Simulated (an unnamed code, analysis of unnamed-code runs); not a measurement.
# Migration in Li3As (P6_3/mmc): H_i hop between interstitial places, charge +1, part 2 of 3

Aim: the barrier of one jump in Li3As (P6_3/mmc) at charge +1: H_i hop between interstitial places. The model is a cell of 32 host atoms with 1 H put in; H is the atom that moves.

unnamed code; plane-wave PAW DFT, PBEsol; nudged elastic band between two relaxed defect structures at fixed charge in a uniform background.

So far. Step 2 (Relaxation of the start point, charge +1): After 80 cycles the residual stands at 0.061, against 0.43 at cycle 41 and a least value of 0.060. The cap of 80 cycles in the input ended the loop.

## 5. Nudged elastic band, charge +1

7 movable images are laid between the ends on straight lines. Each image feels the true force across the path and a spring force along it. The highest image is set to climb to the top of the path.

This step: plane-wave PAW DFT, PBEsol; nudged elastic band between two relaxed defect structures at fixed charge in a uniform background.

qp1.neb/input.yaml reads:

```yaml
crystal:
  lattice:
    - [-6.49354879, 3.7490522, 7.72919095]
    - [6.49354879, -3.7490522, 7.72919095]
    - [2.1645163, 3.74905214, -7.72919095]
  atoms:
    - { symbol: Li, position: [0.11048473, 0.11870155, -0.00532293] }
    - { symbol: Li, position: [0.12438825, 0.62312912, 0.49774747] }
    - { symbol: Li, position: [0.62320886, 0.12156285, 0.49559413] }
    - { symbol: Li, position: [0.62039004, 0.61158074, -0.00559956] }
    - { symbol: Li, position: [0.38595871, 0.38985093, -0.00502519] }
    - { symbol: Li, position: [0.37213455, 0.87224276, 0.49656963] }
    - { symbol: Li, position: [0.87062029, 0.37066653, 0.49480107] }
    - { symbol: Li, position: [0.86989593, 0.86821104, -0.0047505] }
    - { symbol: Li, position: [0.12997753, 0.45027293, -0.00423921] }
    - { symbol: Li, position: [0.12943318, 0.96528982, 0.51352702] }
    - { symbol: Li, position: [0.61095889, 0.44706161, 0.4770067] }
    - { symbol: Li, position: [0.62546004, 0.95346454, -0.00481593] }
    - { symbol: Li, position: [0.25035804, 0.39295719, 0.57987275] }
    - { symbol: Li, position: [0.20485201, 0.87968943, -0.00365156] }
    - { symbol: Li, position: [0.69946529, 0.38139668, -0.00351258] }
    - { symbol: Li, position: [0.66493335, 0.80658119, 0.40837131] }
    - { symbol: Li, position: [0.37250355, 0.04563888, -0.00403216] }
    - { symbol: Li, position: [0.36435832, 0.54133852, 0.49773601] }
    - { symbol: Li, position: [0.8614846, 0.03826009, 0.49206981] }
    - { symbol: Li, position: [0.87901069, 0.54575644, -0.00337726] }
    - { symbol: Li, position: [0.29822378, 0.1265425, 0.50492336] }
    - { symbol: Li, position: [0.29648725, 0.61907509, -0.00526633] }
    - { symbol: Li, position: [0.80010646, 0.12231828, -0.00472796] }
    - { symbol: Li, position: [0.79048817, 0.6173977, 0.48878961] }
    - { symbol: As, position: [0.44548117, 0.28932454, 0.4832455] }
    - { symbol: As, position: [0.45037335, 0.80166235, -0.00369135] }
    - { symbol: As, position: [0.94957758, 0.30603661, -0.00280128] }
    - { symbol: As, position: [0.95637863, 0.80025953, 0.50541966] }
    - { symbol: As, position: [0.03335556, 0.18952028, 0.48621693] }
    - { symbol: As, position: [0.05320248, 0.7038868, -0.00424067] }
    - { symbol: As, position: [0.54699586, 0.20019516, -0.00396384] }
    - { symbol: As, position: [0.54261682, 0.69828317, 0.5038979] }
    - { symbol: H, position: [0.47914525, 0.52211106, 0.99329146] }
total_charge: 1
basis:
  ecutwfc: 420
  xc_grid: 2
hamiltonian:
  xc: pbesol
kpoints:
  mp_grid: { grid: [1, 1, 1] }
scf:
  occupations: { method: fermi_dirac, width: 0.01 }
  max_iter: 80
output:
  forces: true
neb:
  images: 7
  f_tol: 0.05
  climbing: true
  initial_path: linear
  max_iterations: 45
  order_check: false
  final_atoms:
    - { symbol: Li, position: [0.11162534, 0.1206672, -0.00839261] }
    - { symbol: Li, position: [0.12107713, 0.6291524, 0.49702898] }
[... 1 atom line left out ...]
    - { symbol: Li, position: [0.61525986, 0.62401237, -0.00842058] }
    - { symbol: Li, position: [0.35434148, 0.33490419, -0.03878846] }
[... 7 atom lines left out ...]
    - { symbol: Li, position: [0.20358149, 0.37582188, 0.49748077] }
[... 1 atom line left out ...]
    - { symbol: Li, position: [0.7048257, 0.37325284, -0.00361426] }
    - { symbol: Li, position: [0.71083525, 0.8930057, 0.5003689] }
[... 4 atom lines left out ...]
    - { symbol: Li, position: [0.28774512, 0.11984937, 0.48761533] }
    - { symbol: Li, position: [0.28436412, 0.6210389, -0.01311805] }
[... 1 atom line left out ...]
    - { symbol: Li, position: [0.8023791, 0.62580295, 0.50491524] }
[... 4 atom lines left out ...]
    - { symbol: As, position: [0.03179777, 0.19304523, 0.48467447] }
[... 1 atom line left out ...]
    - { symbol: As, position: [0.54536168, 0.19400837, -0.00113955] }
    - { symbol: As, position: [0.55131926, 0.70241654, 0.4804285] }
    - { symbol: H, position: [0.54193396, 0.61371321, 1.24817295] }
```

On the command line:

```
> dft run input.yaml --threads 4 --pin off --max-ram 7536MiB --backend cpu --events-out ev --progress --plain --runs-dir out
```

Numbers of over 12 decimals in the logs are rounded to 6 here.

The program printed:

```text
[...]
Warning: neb: disabling space-group detection — the band's intermediate images generally break the endpoint symmetry, so no spatial operation reduces the k-mesh or symmetrises the density, except that a semilocal band can use its path's symmetry ahead of [...]
[...]
parallel-image band execution: 4 concurrent image workers
NEB image 0
Crystal: 33 atoms, lattice volume = 501.772 Å³
Basis set: ecut = 420 eV, 9799 PW (Γ), exchange–correlation on 144×144×120 points (8 copies of the dense FFT grid, shifted against one another)
Bands: 129, of which v1, the nominal top of the filled ones, is band 96 counted from 1 (95 counted from 0)
Symmetry: 1 space group operations
k-points: 1
[...]
SCF iter   1: F=—  HF=-43414.226453 eV  |F-HF|=—  |Δ(HF+E_count)|=         —  Δρ=1.21e-2  dr2=1.24e0  ethr=1.77e-3  ⟨swp⟩=8.0  Hψ=585  notcnv=0  defer=3
[...]
SCF iter   8: F=-43413.690491 eV  HF=-43413.690491 eV  |F-HF|=2.03e-8  |Δ(HF+E_count)|=   2.43e-7  Δρ=2.85e-6  dr2=8.07e-8  ethr=5.21e-11  ⟨swp⟩=4.0  Hψ=363  notcnv=0
SCF 1 converged in 8 iterations: F = -43413.690491 eV  dr2 = 8.07e-8
[...]
NSCF: frozen V_eff on 1 k-points
NEB image 8
SCF iter   1: F=—  HF=-43414.468438 eV  |F-HF|=—  |Δ(HF+E_count)|=         —  Δρ=1.21e-2  dr2=1.57e0  ethr=1.77e-3  ⟨swp⟩=9.0  Hψ=628  notcnv=0
[...]
SCF iter   9: F=-43413.864091 eV  HF=-43413.864091 eV  |F-HF|=4.16e-9  |Δ(HF+E_count)|=   5.59e-8  Δρ=1.17e-6  dr2=1.70e-8  ethr=5.21e-11  ⟨swp⟩=3.0  Hψ=322  notcnv=0
SCF 2 converged in 9 iterations: F = -43413.864091 eV  dr2 = 1.70e-8
[...]
NEB end point (image 0): max|allowed force component| = 1.948e-2 eV/Å (the criterion of neb.relax_end_points is 1.000e-2)
NEB end point (image 8): max|allowed force component| = 1.256e-2 eV/Å (the criterion of neb.relax_end_points is 1.000e-2)
NEB image 1
SCF iter   1: F=—  HF=-43414.167851 eV  |F-HF|=—  |Δ(HF+E_count)|=         —  Δρ=1.21e-2  dr2=1.25e0  ethr=1.77e-3  ⟨swp⟩=8.0  Hψ=584  notcnv=0  defer=6
[...]
SCF iter   9: F=-43413.629292 eV  HF=-43413.629292 eV  |F-HF|=5.83e-9  |Δ(HF+E_count)|=   4.29e-8  Δρ=9.50e-7  dr2=1.27e-8  ethr=5.21e-11  ⟨swp⟩=3.0  Hψ=301  notcnv=0
SCF 3 converged in 9 iterations: F = -43413.629292 eV  dr2 = 1.27e-8
NEB image 2
SCF iter   1: F=—  HF=-43414.016507 eV  |F-HF|=—  |Δ(HF+E_count)|=         —  Δρ=1.22e-2  dr2=1.27e0  ethr=1.77e-3  ⟨swp⟩=8.0  Hψ=585  notcnv=0  defer=8
[...]
SCF iter   9: F=-43413.475645 eV  HF=-43413.475645 eV  |F-HF|=1.18e-8  |Δ(HF+E_count)|=   8.07e-8  Δρ=2.03e-6  dr2=3.90e-8  ethr=5.21e-11  ⟨swp⟩=4.0  Hψ=334  notcnv=0
SCF 4 converged in 9 iterations: F = -43413.475645 eV  dr2 = 3.90e-8
NEB image 3
SCF iter   1: F=—  HF=-43413.830129 eV  |F-HF|=—  |Δ(HF+E_count)|=         —  Δρ=1.22e-2  dr2=1.29e0  ethr=1.77e-3  ⟨swp⟩=8.0  Hψ=579  notcnv=0  defer=7
[...]
SCF iter   9: F=-43413.291486 eV  HF=-43413.291486 eV  |F-HF|=1.48e-8  |Δ(HF+E_count)|=   2.38e-8  Δρ=2.67e-6  dr2=6.58e-8  ethr=5.21e-11  ⟨swp⟩=3.0  Hψ=405  notcnv=0
SCF 5 converged in 9 iterations: F = -43413.291486 eV  dr2 = 6.58e-8
NEB image 4
SCF iter   1: F=—  HF=-43413.756867 eV  |F-HF|=—  |Δ(HF+E_count)|=         —  Δρ=1.31e-2  dr2=1.81e0  ethr=1.77e-3  ⟨swp⟩=8.0  Hψ=578  notcnv=0  defer=6
[...]
SCF iter   9: F=-43413.173819 eV  HF=-43413.173819 eV  |F-HF|=3.70e-8  |Δ(HF+E_count)|=   6.50e-8  Δρ=2.93e-6  dr2=7.42e-8  ethr=5.21e-11  ⟨swp⟩=4.0  Hψ=391  notcnv=0
SCF 6 converged in 9 iterations: F = -43413.173819 eV  dr2 = 7.42e-8
NEB image 5
SCF iter   1: F=—  HF=-43413.874905 eV  |F-HF|=—  |Δ(HF+E_count)|=         —  Δρ=1.37e-2  dr2=2.21e0  ethr=1.77e-3  ⟨swp⟩=8.0  Hψ=578  notcnv=0  defer=5
[...]
SCF iter  10: F=-43413.203350 eV  HF=-43413.203350 eV  |F-HF|=9.75e-10  |Δ(HF+E_count)|=   7.31e-9  Δρ=1.51e-6  dr2=2.11e-8  ethr=5.21e-11  ⟨swp⟩=4.0  Hψ=342  notcnv=0
SCF 7 converged in 10 iterations: F = -43413.203350 eV  dr2 = 2.11e-8
NEB image 6
SCF iter   1: F=—  HF=-43414.088252 eV  |F-HF|=—  |Δ(HF+E_count)|=         —  Δρ=1.32e-2  dr2=2.01e0  ethr=1.77e-3  ⟨swp⟩=8.0  Hψ=575  notcnv=0  defer=5
[...]
SCF iter   9: F=-43413.397776 eV  HF=-43413.397776 eV  |F-HF|=1.90e-9  |Δ(HF+E_count)|=   2.93e-8  Δρ=2.71e-6  dr2=6.20e-8  ethr=5.21e-11  ⟨swp⟩=4.0  Hψ=386  notcnv=0
SCF 8 converged in 9 iterations: F = -43413.397776 eV  dr2 = 6.20e-8
NEB image 7
SCF iter   1: F=—  HF=-43414.332576 eV  |F-HF|=—  |Δ(HF+E_count)|=         —  Δρ=1.24e-2  dr2=1.71e0  ethr=1.77e-3  ⟨swp⟩=8.0  Hψ=586  notcnv=0  defer=4
[...]
SCF iter   9: F=-43413.689881 eV  HF=-43413.689881 eV  |F-HF|=1.53e-10  |Δ(HF+E_count)|=   2.06e-8  Δρ=1.74e-6  dr2=2.95e-8  ethr=5.21e-11  ⟨swp⟩=4.0  Hψ=364  notcnv=0
SCF 9 converged in 9 iterations: F = -43413.689881 eV  dr2 = 2.95e-8
NEB iter   1: max|band force component| = 6.894e-1 eV/Å  barrier→ = 0.5167 eV  barrier← = 0.6903 eV  Δτ_max = 0.2000 Å  (81 SCF iters)
NEB image 1
[...]
iter 1 solved again at ethr=6.81e-5 eV; its pass at ethr=3.10e-3 eV (dr2=1.31e-1 eV) is discarded
[...]
SCF iter   7: F=-43413.649640 eV  HF=-43413.649640 eV  |F-HF|=1.48e-8  |Δ(HF+E_count)|=   2.38e-7  Δρ=2.97e-6  dr2=7.87e-8  ethr=5.21e-11  ⟨swp⟩=4.0  Hψ=396  notcnv=0
SCF 10 converged in 7 iterations: F = -43413.649640 eV  dr2 = 7.87e-8
NEB image 2
[...]
SCF iter   8: F=-43413.588962 eV  HF=-43413.588962 eV  |F-HF|=5.65e-9  |Δ(HF+E_count)|=   1.54e-8  Δρ=2.22e-6  dr2=3.34e-8  ethr=5.21e-11  ⟨swp⟩=4.0  Hψ=338  notcnv=0
SCF 11 converged in 8 iterations: F = -43413.588962 eV  dr2 = 3.34e-8
NEB image 3
[...]
SCF iter   8: F=-43413.480785 eV  HF=-43413.480785 eV  |F-HF|=2.79e-8  |Δ(HF+E_count)|=   1.39e-7  Δρ=3.61e-6  dr2=7.98e-8  ethr=5.21e-11  ⟨swp⟩=2.0  Hψ=404  notcnv=0
SCF 12 converged in 8 iterations: F = -43413.480785 eV  dr2 = 7.98e-8
NEB image 4
[...]
SCF iter   8: F=-43413.321998 eV  HF=-43413.321998 eV  |F-HF|=3.35e-10  |Δ(HF+E_count)|=   2.13e-7  Δρ=2.00e-6  dr2=4.01e-8  ethr=5.21e-11  ⟨swp⟩=3.0  Hψ=325  notcnv=0
SCF 13 converged in 8 iterations: F = -43413.321998 eV  dr2 = 4.01e-8
NEB image 5
[...]
SCF iter   1: F=—  HF=-43413.375925 eV  |F-HF|=—  |Δ(HF+E_count)|=         —  Δρ=7.44e-3  dr2=4.34e-1  ethr=1.79e-4  ⟨swp⟩=4.0  Hψ=521  notcnv=0
eigensolver tolerance schedule calibrated: the retry pair's looser diagonalisation under-reported the residual by θ = 0.21 (0.17/decade); [...]
[...]
NEB iter   4: max|band force component| = 7.625e-2 eV/Å  barrier→ = 0.3246 eV  barrier← = 0.4982 eV  CI = image 5  Δτ_max = 0.1132 Å  (46 SCF iters)
[...]
NEB iter   5: max|band force component| = 1.454e-1 eV/Å  barrier→ = 0.3043 eV  barrier← = 0.4779 eV  CI = image 5  Δτ_max = 0.0426 Å  (49 SCF iters)
[...]
NEB iter   6: max|band force component| = 4.892e-2 eV/Å  barrier→ = 0.2982 eV  barrier← = 0.4718 eV  CI = image 5  Δτ_max = 0.0389 Å  (45 SCF iters)
[...]
NEB iter   7: max|band force component| = 1.462e-1 eV/Å  barrier→ = 0.2962 eV  barrier← = 0.4698 eV  CI = image 5  Δτ_max = 0.0563 Å  (6 SCF iters)
NEB image 1
[...]
SCF iter   6: F=-43413.673214 eV  HF=-43413.673214 eV  |F-HF|=2.37e-8  |Δ(HF+E_count)|=   7.71e-8  Δρ=1.45e-6  dr2=1.36e-8  ethr=5.21e-11  ⟨swp⟩=4.0  Hψ=353  notcnv=0
SCF 46 converged in 6 iterations: F = -43413.673214 eV  dr2 = 1.36e-8
NEB image 2
[...]
SCF iter   7: F=-43413.656798 eV  HF=-43413.656798 eV  |F-HF|=9.27e-9  |Δ(HF+E_count)|=   6.13e-9  Δρ=1.07e-6  dr2=8.30e-9  ethr=5.21e-11  ⟨swp⟩=4.0  Hψ=354  notcnv=0
SCF 47 converged in 7 iterations: F = -43413.656798 eV  dr2 = 8.30e-9
NEB image 3
[...]
SCF iter   6: F=-43413.617318 eV  HF=-43413.617318 eV  |F-HF|=2.72e-8  |Δ(HF+E_count)|=   3.30e-7  Δρ=3.58e-6  dr2=9.26e-8  ethr=5.21e-11  ⟨swp⟩=4.0  Hψ=385  notcnv=0
SCF 48 converged in 6 iterations: F = -43413.617318 eV  dr2 = 9.26e-8
NEB image 4
[...]
SCF iter   7: F=-43413.526268 eV  HF=-43413.526268 eV  |F-HF|=1.22e-8  |Δ(HF+E_count)|=   2.95e-8  Δρ=1.51e-6  dr2=1.49e-8  ethr=5.21e-11  ⟨swp⟩=4.0  Hψ=350  notcnv=0
SCF 49 converged in 7 iterations: F = -43413.526268 eV  dr2 = 1.49e-8
NEB image 5
[...]
SCF iter   6: F=-43413.395083 eV  HF=-43413.395083 eV  |F-HF|=7.28e-9  |Δ(HF+E_count)|=  5.38e-10  Δρ=8.38e-7  dr2=4.89e-9  ethr=2.37e-11  ⟨swp⟩=2.0  Hψ=393  notcnv=0
SCF 50 converged in 6 iterations: F = -43413.395083 eV  dr2 = 4.89e-9
NEB image 6
[...]
SCF iter   7: F=-43413.630967 eV  HF=-43413.630967 eV  |F-HF|=9.33e-9  |Δ(HF+E_count)|=   8.27e-8  Δρ=1.27e-6  dr2=1.63e-8  ethr=5.21e-11  ⟨swp⟩=3.0  Hψ=325  notcnv=0
SCF 51 converged in 7 iterations: F = -43413.630967 eV  dr2 = 1.63e-8
NEB image 7
[...]
SCF iter   7: F=-43413.836850 eV  HF=-43413.836850 eV  |F-HF|=1.46e-9  |Δ(HF+E_count)|=   6.84e-8  Δρ=7.99e-7  dr2=7.61e-9  ethr=5.21e-11  ⟨swp⟩=3.0  Hψ=325  notcnv=0
SCF 52 converged in 7 iterations: F = -43413.836850 eV  dr2 = 7.61e-9
NEB image 1
[...]
NEB image 2
[...]
NEB image 3
[...]
NEB image 4
[...]
NEB image 6
[...]
NEB image 7
[...]
NEB image 5
[...]
the band table was solved once a step of the walk had ended and its energy, with any forces and stress, was formed, with the checks that follow a solve (476 applications of the Hamiltonian). They found nothing against the state; [...]
NEB iter   8: max|band force component| = 4.926e-2 eV/Å  barrier→ = 0.2954 eV  barrier← = 0.4690 eV  CI = image 5  Δτ_max = 0.0000 Å  (46 SCF iters)
SCF converged after 6 iterations
Free energy (F): -43413.395083 eV
[...]
Internal energy: -43413.395073 eV  (E = F + TS)
E sigma→0 (E₀):  -43413.395078 eV
Entropy (-TS):   -0.000010 eV (-0.000 meV/atom)
Fermi energy:    4.626197 eV
[...]
--- Forces (eV/Å), atoms counted from 1 ---
  atom   1  Li     0.00410619    -0.00009494    -0.00052948
  atom   2  Li    -0.00259183     0.00045347     0.00006530
  [... 1 atom left out ...]
  atom   4  Li     0.00000409    -0.00053194    -0.00486205
  atom   5  Li    -0.00201212    -0.00002614     0.00008712
  [... 7 atoms left out ...]
  atom  13  Li    -0.00271456     0.00077751     0.00076367
  [... 1 atom left out ...]
  atom  15  Li    -0.00040458    -0.00252923     0.00026165
  atom  16  Li    -0.00180571     0.00200474     0.00237077
  [... 4 atoms left out ...]
  atom  21  Li    -0.00144180     0.00350134     0.00100298
  atom  22  Li     0.00644870    -0.00217114    -0.00128659
  [... 1 atom left out ...]
  atom  24  Li    -0.00078713    -0.00460538    -0.00103969
  [... 7 atoms left out ...]
  atom  32  As    -0.00797598     0.01005392    -0.00240549
  atom  33  H      0.00204926    -0.00059834     0.00163985
  max |Σ_I F_I| component: 8.63e-6 eV/Å
--- Band table (eV) ---
[...]
this run last wrote the band of iteration 8 to <dir>; this run last wrote the band within `neb.f_tol` of iteration 6 to <dir>
--- NEB band (9 images, 8 band iterations, 378 SCF iterations) ---
  forward barrier  = 0.295408 eV
  backward barrier = 0.469008 eV
  lagrangian_above_aufbau_ev (what the smearing adds, to first order; not taken off the barriers): saddle image -0.000001 eV, end points -0.000051 and -0.000000 eV
  climbing image's point = of an order that was not read
  energies are F+E_penalty+E_count in eV, relative to image 0
  image     s (Å)  Δ vs image 0  max|band force component| (eV/Å)
      0    0.0000      0.000000                                 —
      1    0.4002      0.017276                          1.451e-2
      2    0.8004      0.033692                          2.265e-2
      3    1.2001      0.073173                          1.997e-2
      4    1.5998      0.164223                          2.177e-2
  *   5    1.9994      0.295408                          1.014e-2
      6    2.3680      0.059524                          1.615e-2
      7    2.7366     -0.146360                          4.926e-2
      8    3.1053     -0.173600                                 —
  climbing-image geometry (image 5):
  cell:  # Å, volume = 501.7719 Å³
    - [-6.49354879, 3.7490522, 7.72919095]
    - [6.49354879, -3.7490522, 7.72919095]
    - [2.1645163, 3.74905214, -7.72919095]
  atoms:
    - { symbol: Li, position: [0.114065, 0.130779, -0.000516] }
    - { symbol: Li, position: [0.133639, 0.639518, 0.499334] }
    - { symbol: Li, position: [0.618187, 0.131266, 0.499442] }
    - { symbol: Li, position: [0.592831, 0.596343, -0.001855] }
    - { symbol: Li, position: [0.371970, 0.355748, -0.033334] }
    - { symbol: Li, position: [0.370200, 0.860153, 0.484286] }
    - { symbol: Li, position: [0.891520, 0.384287, 0.498457] }
    - { symbol: Li, position: [0.870662, 0.857919, -0.013159] }
    - { symbol: Li, position: [0.104088, 0.443560, -0.026526] }
    - { symbol: Li, position: [0.126632, 0.950001, 0.492734] }
    - { symbol: Li, position: [0.630845, 0.447447, 0.488233] }
    - { symbol: Li, position: [0.634256, 0.983790, 0.045305] }
    - { symbol: Li, position: [0.192718, 0.374359, 0.484933] }
    - { symbol: Li, position: [0.194465, 0.857957, -0.030241] }
    - { symbol: Li, position: [0.712113, 0.369866, 0.007494] }
    - { symbol: Li, position: [0.705369, 0.881344, 0.496387] }
    - { symbol: Li, position: [0.363671, 0.043035, -0.007639] }
    - { symbol: Li, position: [0.395440, 0.552481, 0.524214] }
    - { symbol: Li, position: [0.860758, 0.014027, 0.461509] }
    - { symbol: Li, position: [0.858024, 0.543630, -0.011100] }
    - { symbol: Li, position: [0.284678, 0.118051, 0.477608] }
    - { symbol: Li, position: [0.307213, 0.617954, 0.006191] }
    - { symbol: Li, position: [0.787652, 0.112103, -0.011379] }
    - { symbol: Li, position: [0.780146, 0.631586, 0.483674] }
    - { symbol: As, position: [0.447157, 0.294614, 0.480174] }
    - { symbol: As, position: [0.451655, 0.792515, -0.003657] }
    - { symbol: As, position: [0.939628, 0.289892, -0.012092] }
    - { symbol: As, position: [0.955396, 0.796756, 0.502597] }
    - { symbol: As, position: [0.033633, 0.195466, 0.486570] }
    - { symbol: As, position: [0.046146, 0.702892, -0.002207] }
    - { symbol: As, position: [0.546290, 0.197856, 0.004038] }
    - { symbol: As, position: [0.556326, 0.716375, 0.505356] }
    - { symbol: H, position: [0.540254, 0.596931, 1.181870] }
```

The job ended after 4.8 min (4 threads of AMD EPYC 7R43, shared host; peak memory 1.8 GiB; 6.8 min of CPU time).

Images along the path:

```csv
image,path (Å),energy (eV),"H33: x, y, z (Å)"
0,0.000,0.0000,"2.429, 3.563, 0.062"
1,0.400,0.0173,"2.483, 3.668, 0.006"
2,0.800,0.0337,"2.475, 3.865, -0.044"
3,1.200,0.0732,"2.597, 3.992, -0.105"
4,1.600,0.1642,"2.750, 4.099, -0.193"
5,1.999,0.2954,"2.926, 4.218, -0.345"
6,2.368,0.0595,"3.088, 4.328, -0.519"
7,2.737,-0.1464,"3.169, 4.413, -0.648"
8,3.105,-0.1736,"3.168, 4.410, -0.715"
```

This step gave:

```
free energy      : -43413.3951 eV
barrier forward  : 0.2954 eV
barrier backward : 0.4690 eV
end less start   : -0.1736 eV
hop length       : 1.367 Å
```

Track of the atom that was set to move:

```csv
image,x (Å),y (Å),z (Å),nearest neighbour,distance (Å)
0,2.429,3.563,0.062,Li,1.78
1,2.483,3.668,0.006,Li,1.785
2,2.475,3.865,-0.044,Li,1.776
3,2.597,3.992,-0.105,Li,1.755
4,2.75,4.099,-0.193,Li,1.799
5,2.926,4.218,-0.345,Li,1.85
6,3.088,4.328,-0.519,As,1.739
7,3.169,4.413,-0.648,As,1.572
8,3.168,4.41,-0.715,As,1.562
```

The band met its tolerance of 0.05 eV/Å after 8 iterations, with image 5 on top (the start counts as 0). H33, which moves farthest between the ends, has 4 Li at 1.78 to 1.99 Å nearest at the start and 5 Li at 1.85 to 2.07 Å at the top.

(Continued in part 3 of 3.)

[Logs are printed without paths, hosts, clocks, repeated set-up lines and the standing remarks that a program may print on its own settings, such as how far it seeks lower states.]

[Hosts, paths, dates, database ids (printed as entryN), source tags and the programs' standing remarks are cut or masked in the printed files.]
